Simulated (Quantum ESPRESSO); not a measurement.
# Simulated XPS, UPS and emission spectra of H6C2SO2, part 7 of 8

Wanted: projected DOS of H6C2SO2, weighted into photoemission and X-ray emission spectra, at several levels of theory.

Quantum ESPRESSO 7.5; DFT, PBE, plane waves, ultrasoft GBRV pseudopotentials, scalar-relativistic (the session's first sound run).

So far. Step 5 (The base run: bands): At this level the gap is 6.40 eV on the path. Step 6 (With PBEsol: self-consistent run): At this level the gap is 6.28 eV on the k-mesh of the self-consistent run, which can miss the band edges.

## 8. Projected DOS and spectra

Level of this step: DFT, PBEsol, plane waves, ultrasoft GBRV pseudopotentials, scalar-relativistic (Quantum ESPRESSO).

projwfc.x splits the states by atom and shell, which the spectra need, since each shell has its own cross section.

Contents of projwfc.in:

```
&projwfc
  prefix = 'pes'
  outdir = './tmp'
  filpdos = 'pes'
  ngauss = 0
  degauss = 0.00735
  DeltaE = 0.05
  Emin = -25.8
  Emax = 16.2
/
```

The run is started by

```sh
$ OMP_NUM_THREADS=1 mpirun -n 4 projwfc.x -nk 4 -in projwfc.in > projwfc.out
```

What it wrote:

```text
[banner, memory and clock lines left out]
Program PROJWFC v.7.5 starts

          URL

     ./tmp/pes.save/

     IMPORTANT: XC functional enforced from input :
     Exchange-correlation= PBESOL
                           (   1   4  10   8   0   0   0)
     Any further DFT definition will be discarded
     Please, verify this is what you really want

     G-vector sticks info

     Check: negative core charge=   -0.000001

     Gaussian broadening (read from input): ngauss,degauss=   0    0.007350

     Calling projwave ....

  Problem Sizes
  natomwfc =           52
  nbnd     =           72
  nkstot   =           52
  npwx     =         5882
  nkb      =          144

     Atomic states used for projection
     (read from pseudopotential files):

     state #   1: atom   1 (S  ), wfc  1 (l=0 m= 1)
     state #   2: atom   1 (S  ), wfc  2 (l=1 m= 1)
     state #   3: atom   1 (S  ), wfc  2 (l=1 m= 2)
     state #   4: atom   1 (S  ), wfc  2 (l=1 m= 3)
     state #   5: atom   2 (S  ), wfc  1 (l=0 m= 1)
     state #   6: atom   2 (S  ), wfc  2 (l=1 m= 1)
     state #   7: atom   2 (S  ), wfc  2 (l=1 m= 2)
     state #   8: atom   2 (S  ), wfc  2 (l=1 m= 3)
     state #   9: atom   3 (O  ), wfc  1 (l=0 m= 1)
     state #  10: atom   3 (O  ), wfc  2 (l=1 m= 1)
     state #  11: atom   3 (O  ), wfc  2 (l=1 m= 2)
     state #  12: atom   3 (O  ), wfc  2 (l=1 m= 3)
     state #  13: atom   4 (O  ), wfc  1 (l=0 m= 1)
     state #  14: atom   4 (O  ), wfc  2 (l=1 m= 1)
     state #  15: atom   4 (O  ), wfc  2 (l=1 m= 2)
     state #  16: atom   4 (O  ), wfc  2 (l=1 m= 3)
     state #  17: atom   5 (O  ), wfc  1 (l=0 m= 1)
     state #  18: atom   5 (O  ), wfc  2 (l=1 m= 1)
     state #  19: atom   5 (O  ), wfc  2 (l=1 m= 2)
     state #  20: atom   5 (O  ), wfc  2 (l=1 m= 3)
     state #  21: atom   6 (O  ), wfc  1 (l=0 m= 1)
     state #  22: atom   6 (O  ), wfc  2 (l=1 m= 1)
     state #  23: atom   6 (O  ), wfc  2 (l=1 m= 2)
     state #  24: atom   6 (O  ), wfc  2 (l=1 m= 3)
     state #  25: atom   7 (C  ), wfc  1 (l=0 m= 1)
     state #  26: atom   7 (C  ), wfc  2 (l=1 m= 1)
     state #  27: atom   7 (C  ), wfc  2 (l=1 m= 2)
     state #  28: atom   7 (C  ), wfc  2 (l=1 m= 3)
     state #  29: atom   8 (C  ), wfc  1 (l=0 m= 1)
     state #  30: atom   8 (C  ), wfc  2 (l=1 m= 1)
     state #  31: atom   8 (C  ), wfc  2 (l=1 m= 2)
     state #  32: atom   8 (C  ), wfc  2 (l=1 m= 3)
     state #  33: atom   9 (C  ), wfc  1 (l=0 m= 1)
     state #  34: atom   9 (C  ), wfc  2 (l=1 m= 1)
     state #  35: atom   9 (C  ), wfc  2 (l=1 m= 2)
     state #  36: atom   9 (C  ), wfc  2 (l=1 m= 3)
     state #  37: atom  10 (C  ), wfc  1 (l=0 m= 1)
     state #  38: atom  10 (C  ), wfc  2 (l=1 m= 1)
     state #  39: atom  10 (C  ), wfc  2 (l=1 m= 2)
     state #  40: atom  10 (C  ), wfc  2 (l=1 m= 3)
     state #  41: atom  11 (H  ), wfc  1 (l=0 m= 1)
     state #  42: atom  12 (H  ), wfc  1 (l=0 m= 1)
     state #  43: atom  13 (H  ), wfc  1 (l=0 m= 1)
     state #  44: atom  14 (H  ), wfc  1 (l=0 m= 1)
     state #  45: atom  15 (H  ), wfc  1 (l=0 m= 1)
     state #  46: atom  16 (H  ), wfc  1 (l=0 m= 1)
     state #  47: atom  17 (H  ), wfc  1 (l=0 m= 1)
     state #  48: atom  18 (H  ), wfc  1 (l=0 m= 1)
     state #  49: atom  19 (H  ), wfc  1 (l=0 m= 1)
     state #  50: atom  20 (H  ), wfc  1 (l=0 m= 1)
     state #  51: atom  21 (H  ), wfc  1 (l=0 m= 1)
     state #  52: atom  22 (H  ), wfc  1 (l=0 m= 1)

 k =   0.0000000000  0.0000000000  0.0000000000
==== e(   1) =   -21.33789 eV ====
     psi = 0.156*[#   1]+0.156*[#   5]+0.115*[#   9]+0.115*[#  13]+0.115*[#  17]
          +0.115*[#  21]+0.020*[#  11]+0.020*[#  15]+0.020*[#  19]+0.020*[#  23]
          +0.018*[#   4]+0.018*[#   8]+0.007*[#  12]+0.007*[#  16]+0.007*[#  20]
          +0.007*[#  24]+0.004*[#  25]+0.004*[#  29]+0.004*[#  33]+0.004*[#  37]
          +0.004*[#  26]+0.004*[#  30]+0.004*[#  34]+0.004*[#  38]+0.003*[#  28]
          +0.003*[#  32]+0.003*[#  36]+0.003*[#  40]+0.003*[#  41]+0.003*[#  42]
          +0.003*[#  43]+0.003*[#  44]+0.003*[#  45]+0.003*[#  46]+0.003*[#  47]
          +0.003*[#  48]+0.003*[#  49]+0.003*[#  50]+0.003*[#  51]+0.003*[#  52]

    |psi|^2 = 0.991
==== e(   2) =   -21.28751 eV ====
     psi = 0.158*[#   1]+0.158*[#   5]+0.117*[#   9]+0.117*[#  13]+0.117*[#  17]
          +0.117*[#  21]+0.021*[#  11]+0.021*[#  15]+0.021*[#  19]+0.021*[#  23]
          +0.018*[#   4]+0.018*[#   8]+0.007*[#  12]+0.007*[#  16]+0.007*[#  20]
          +0.007*[#  24]+0.007*[#  26]+0.007*[#  30]+0.007*[#  34]+0.007*[#  38]
          +0.004*[#  25]+0.004*[#  29]+0.004*[#  33]+0.004*[#  37]+0.003*[#  28]
          +0.003*[#  32]+0.003*[#  36]+0.003*[#  40]+0.001*[#  41]+0.001*[#  42]
          +0.001*[#  43]+0.001*[#  44]+0.001*[#  45]+0.001*[#  46]+0.001*[#  47]
          +0.001*[#  48]
    |psi|^2 = 0.992
==== e(   3) =   -18.40532 eV ====
     psi = 0.170*[#   9]+0.170*[#  13]+0.170*[#  17]+0.170*[#  21]+0.126*[#   3]
          +0.126*[#   7]+0.008*[#  11]+0.008*[#  15]+0.008*[#  19]+0.008*[#  23]
          +0.005*[#  12]+0.005*[#  16]+0.005*[#  20]+0.005*[#  24]
    |psi|^2 = 0.988
==== e(   4) =   -18.38472 eV ====
     psi = 0.171*[#   9]+0.171*[#  13]+0.171*[#  17]+0.171*[#  21]+0.125*[#   3]
          +0.125*[#   7]+0.008*[#  11]+0.008*[#  15]+0.008*[#  19]+0.008*[#  23]
          +0.005*[#  12]+0.005*[#  16]+0.005*[#  20]+0.005*[#  24]
    |psi|^2 = 0.988
==== e(   5) =   -12.88267 eV ====
     psi = 0.095*[#   4]+0.095*[#   8]+0.094*[#  25]+0.094*[#  29]+0.094*[#  33]
          +0.094*[#  37]+0.036*[#   9]+0.036*[#  13]+0.036*[#  17]+0.036*[#  21]
[...]
+0.002*[#  20]+0.002*[#  24]
    |psi|^2 = 0.985
==== e(   6) =   -12.84501 eV ====
     psi = 0.096*[#   4]+0.096*[#   8]+0.089*[#  25]+0.089*[#  29]+0.089*[#  33]
[...]
+0.002*[#  40]
    |psi|^2 = 0.988
==== e(   7) =   -11.61779 eV ====
     psi = 0.123*[#  25]+0.123*[#  29]+0.123*[#  33]+0.123*[#  37]+0.086*[#   2]
[...]
+0.004*[#  18]+0.004*[#  22]
    |psi|^2 = 0.981
==== e(   8) =   -11.14548 eV ====
     psi = 0.127*[#  25]+0.127*[#  29]+0.127*[#  33]+0.127*[#  37]+0.091*[#   2]
[...]
+0.002*[#  40]
    |psi|^2 = 0.991
==== e(   9) =    -8.37547 eV ====
     psi = 0.079*[#   1]+0.079*[#   5]+0.038*[#   9]+0.038*[#  13]+0.038*[#  17]
[...]
|psi|^2 = 0.985
==== e(  10) =    -7.54921 eV ====
     psi = 0.066*[#   1]+0.066*[#   5]+0.050*[#   9]+0.050*[#  13]+0.050*[#  17]
[...]
|psi|^2 = 0.987
==== e(  11) =    -5.55776 eV ====
     psi = 0.154*[#   2]+0.154*[#   6]+0.075*[#  28]+0.075*[#  32]+0.075*[#  36]
[...]
+0.009*[#   7]
[...]
+0.002*[#  22]
[...]
+0.007*[#   6]
[...]
+0.008*[#  48]
[...]
+0.004*[#   7]
[...]
+0.011*[#  36]+0.011*[#  40]+0.003*[#   1]+0.003*[#   5]
[...]
+0.005*[#  47]+0.005*[#  48]
[...]
+0.003*[#  47]+0.003*[#  48]
[...]
+0.005*[#  48]
[...]
+0.003*[#  47]+0.003*[#  48]
[...]
+0.004*[#  47]+0.004*[#  48]
[...]
+0.004*[#  36]+0.004*[#  40]
[...]
+0.018*[#  17]+0.018*[#  21]
[...]
+0.006*[#  16]+0.006*[#  20]+0.006*[#  24]
[...]
+0.001*[#   4]+0.001*[#   8]
[...]
+0.002*[#  39]
[...]
+0.003*[#  52]
[...]
+0.009*[#  51]+0.009*[#  52]
[...]
+0.002*[#  16]+0.002*[#  20]+0.002*[#  24]
[...]
+0.003*[#  17]+0.003*[#  21]
[...]
+0.003*[#  12]+0.003*[#  16]+0.003*[#  20]+0.003*[#  24]
[...]
+0.002*[#   9]+0.002*[#  13]+0.002*[#  17]+0.002*[#  21]
[...]
+0.036*[#  35]+0.036*[#  39]+0.006*[#   3]+0.006*[#   7]
[...]
+0.003*[#  23]+0.003*[#   4]+0.003*[#   8]
[...]
+0.002*[#  10]+0.002*[#  14]+0.002*[#  18]+0.002*[#  22]
[...]
psi = 0.002*[#  10]+0.002*[#  14]+0.002*[#  18]+0.002*[#  22]
[...]
+0.001*[#  20]+0.001*[#  24]
[...]
+0.002*[#  17]+0.002*[#  21]
[...]
+0.005*[#  35]+0.005*[#  39]+0.002*[#   3]+0.002*[#   7]
[...]
+0.003*[#  34]+0.003*[#  38]
[...]
+0.002*[#   2]+0.002*[#   6]
[...]
+0.001*[#  18]+0.001*[#  22]
[...]
psi = 0.004*[#  10]+0.004*[#  14]+0.004*[#  18]+0.004*[#  22]
[...]
+0.002*[#  16]+0.002*[#  20]+0.002*[#  24]
[...]
+0.001*[#  25]+0.001*[#  29]+0.001*[#  33]+0.001*[#  37]
[...]
k =   0.0000000000  0.0000000000  0.1238381179
[...]
+0.005*[#  12]+0.005*[#  16]+0.005*[#  20]+0.005*[#  24]
[...]
+0.005*[#  12]+0.005*[#  16]+0.005*[#  20]+0.005*[#  24]
[...]
+0.002*[#  12]+0.002*[#  16]+0.002*[#  20]+0.002*[#  24]
[...]
+0.009*[#   9]+0.009*[#  13]+0.009*[#  17]+0.009*[#  21]
[...]
+0.003*[#  12]+0.003*[#  16]+0.003*[#  20]+0.003*[#  24]
[...]
+0.001*[#  50]+0.001*[#  51]+0.001*[#  52]
[...]
+0.002*[#  22]+0.001*[#   4]+0.001*[#   8]
[...]
+0.002*[#  32]+0.002*[#  36]+0.002*[#  40]
[...]
+0.001*[#  29]+0.001*[#  33]+0.001*[#  37]
[...]
+0.001*[#  13]+0.001*[#  17]+0.001*[#  21]
[...]
+0.004*[#  22]+0.001*[#   3]+0.001*[#   7]
[...]
+0.002*[#  13]+0.002*[#  17]+0.002*[#  21]
[...]
+0.003*[#  48]+0.002*[#   1]+0.002*[#   5]
[...]
+0.001*[#  14]+0.001*[#  18]+0.001*[#  22]
[...]
+0.001*[#  16]+0.001*[#  20]+0.001*[#  24]
[...]
+0.001*[#  50]+0.001*[#  51]+0.001*[#  52]
[...]
k =   0.0000000000  0.0000000000  0.2476762357
[...]
+0.002*[#  12]+0.002*[#  16]+0.002*[#  20]+0.002*[#  24]
[...]
+0.005*[#  33]+0.005*[#  37]+0.004*[#   1]+0.004*[#   5]
[...]
+0.006*[#  33]+0.006*[#  37]+0.004*[#   4]+0.004*[#   8]
[...]
+0.005*[#  26]+0.005*[#  30]+0.005*[#  34]+0.005*[#  38]
[...]
+0.017*[#  16]+0.017*[#  20]+0.017*[# 
[... cut ...]
2]+0.050*[#  26]
[...]
+0.005*[#  40]
[...]
+0.002*[#  39]
[...]
+0.001*[#  22]
[...]
+0.001*[#  21]
[...]
+0.056*[#  35]+0.056*[#  39]+0.001*[#   3]+0.001*[#   7]
[...]
+0.010*[#  16]+0.010*[#  20]+0.010*[#  24]
[...]
+0.006*[#  13]+0.006*[#  17]+0.006*[#  21]
[...]
+0.003*[#  22]
[...]
+0.003*[#  17]+0.003*[#  21]
[...]
+0.018*[#  47]+0.018*[#  48]+0.003*[#   3]+0.003*[#   7]
[...]
+0.002*[#  19]+0.002*[#  23]
[...]
+0.001*[#  18]+0.001*[#  22]
[...]
+0.001*[#  46]+0.001*[#  47]+0.001*[#  48]
[...]
+0.001*[#  14]+0.001*[#  18]+0.001*[#  22]
[...]
+0.001*[#   4]+0.001*[#   8]
[...]
+0.001*[#  16]+0.001*[#  20]+0.001*[#  24]
[...]
+0.001*[#  17]+0.001*[#  21]
[...]
+0.001*[#  35]+0.001*[#  39]
[...]
+0.001*[#  21]
[...]
+0.002*[#  19]+0.002*[#  23]
[...]
+0.001*[#  20]+0.001*[#  24]
[...]
psi = 0.005*[#   3]+0.005*[#   7]+0.002*[#  41]+0.002*[#  42]+0.002*[#  43]
[...]
+0.002*[#  27]+0.002*[#  31]+0.002*[#  35]+0.002*[#  39]
    |psi|^2 = 0.045
==== e(  65) =    16.13987 eV ====
     psi = 0.016*[#  49]+0.016*[#  50]+0.016*[#  51]+0.016*[#  52]+0.007*[#  25]
[...]
|psi|^2 = 0.133
==== e(  66) =    17.36579 eV ====
     psi = 0.005*[#  28]+0.005*[#  32]+0.005*[#  36]+0.005*[#  40]+0.002*[#   2]
[...]
+0.002*[#  50]+0.002*[#  51]+0.002*[#  52]
    |psi|^2 = 0.044
==== e(  67) =    17.55533 eV ====
     psi = 0.002*[#   3]+0.002*[#   7]+0.001*[#  10]+0.001*[#  14]+0.001*[#  18]
          +0.001*[#  22]
    |psi|^2 = 0.021
==== e(  68) =    18.38466 eV ====
     psi = 0.014*[#   3]+0.014*[#   7]+0.004*[#  12]+0.004*[#  16]+0.004*[#  20]
[...]
+0.001*[#  11]+0.001*[#  15]+0.001*[#  19]+0.001*[#  23]
    |psi|^2 = 0.055
==== e(  69) =    18.56522 eV ====
     psi = 0.006*[#  27]+0.006*[#  31]+0.006*[#  35]+0.006*[#  39]+0.004*[#  41]
[...]
+0.003*[#  22]+0.002*[#   3]+0.002*[#   7]
    |psi|^2 = 0.080
==== e(  70) =    18.67530 eV ====
     psi = 0.007*[#  28]+0.007*[#  32]+0.007*[#  36]+0.007*[#  40]+0.005*[#   4]
          +0.005*[#   8]+0.005*[#  49]+0.005*[#  50]+0.005*[#  51]+0.005*[#  52]
          +0.004*[#  11]+0.004*[#  15]+0.004*[#  19]+0.004*[#  23]+0.002*[#  41]
          +0.002*[#  42]+0.002*[#  43]+0.002*[#  44]+0.002*[#  45]+0.002*[#  46]
          +0.002*[#  47]+0.002*[#  48]+0.002*[#  26]+0.002*[#  30]+0.002*[#  34]
          +0.002*[#  38]+0.001*[#   1]+0.001*[#   5]
    |psi|^2 = 0.110
==== e(  71) =    18.98384 eV ====
     psi = 0.008*[#  49]+0.008*[#  50]+0.008*[#  51]+0.008*[#  52]+0.008*[#   4]
          +0.008*[#   8]+0.005*[#  26]+0.005*[#  30]+0.005*[#  34]+0.005*[#  38]
          +0.002*[#  28]+0.002*[#  32]+0.002*[#  36]+0.002*[#  40]+0.002*[#  25]
          +0.002*[#  29]+0.002*[#  33]+0.002*[#  37]+0.002*[#  41]+0.002*[#  42]
          +0.002*[#  43]+0.002*[#  44]+0.002*[#  45]+0.002*[#  46]+0.002*[#  47]
          +0.002*[#  48]
    |psi|^2 = 0.104
==== e(  72) =    19.32734 eV ====
     psi = 0.005*[#  27]+0.005*[#
```

It took 2.6 s on 4 MPI ranks of Arm Neoverse V2, shared host.

This step gave:

| Item | Value |
| --- | --- |
| gap from the DOS mesh | 6.281 eV |
| share of occupied states in no projected shell | 0.018 of the occupied states in the window |

Side by side:

```tsv
quantity	this run	base run	difference
gap from the DOS mesh (eV)	6.281	6.401	-0.120
```

One result that differs is the gap from the DOS mesh, 6.28 eV against 6.40 eV.

(Part 7 of 8 ends here.)

[Logs are printed without paths, hosts, clocks, repeated set-up lines and the standing remarks that a program may print on its own settings, such as how far it seeks lower states.]

[Hosts, paths, dates, database ids (printed as entryN), source tags and the programs' standing remarks are cut or masked in the printed files.]

[Maps of the electrostatic potential energy from the unnamed code leave out the sawtooth potential of an applied field or a dipole correction, so their vacuum need not be flat; work functions include it.]

[Peak lists hold at most the 14 tallest peaks of each spectrum; further lines can be left out.]
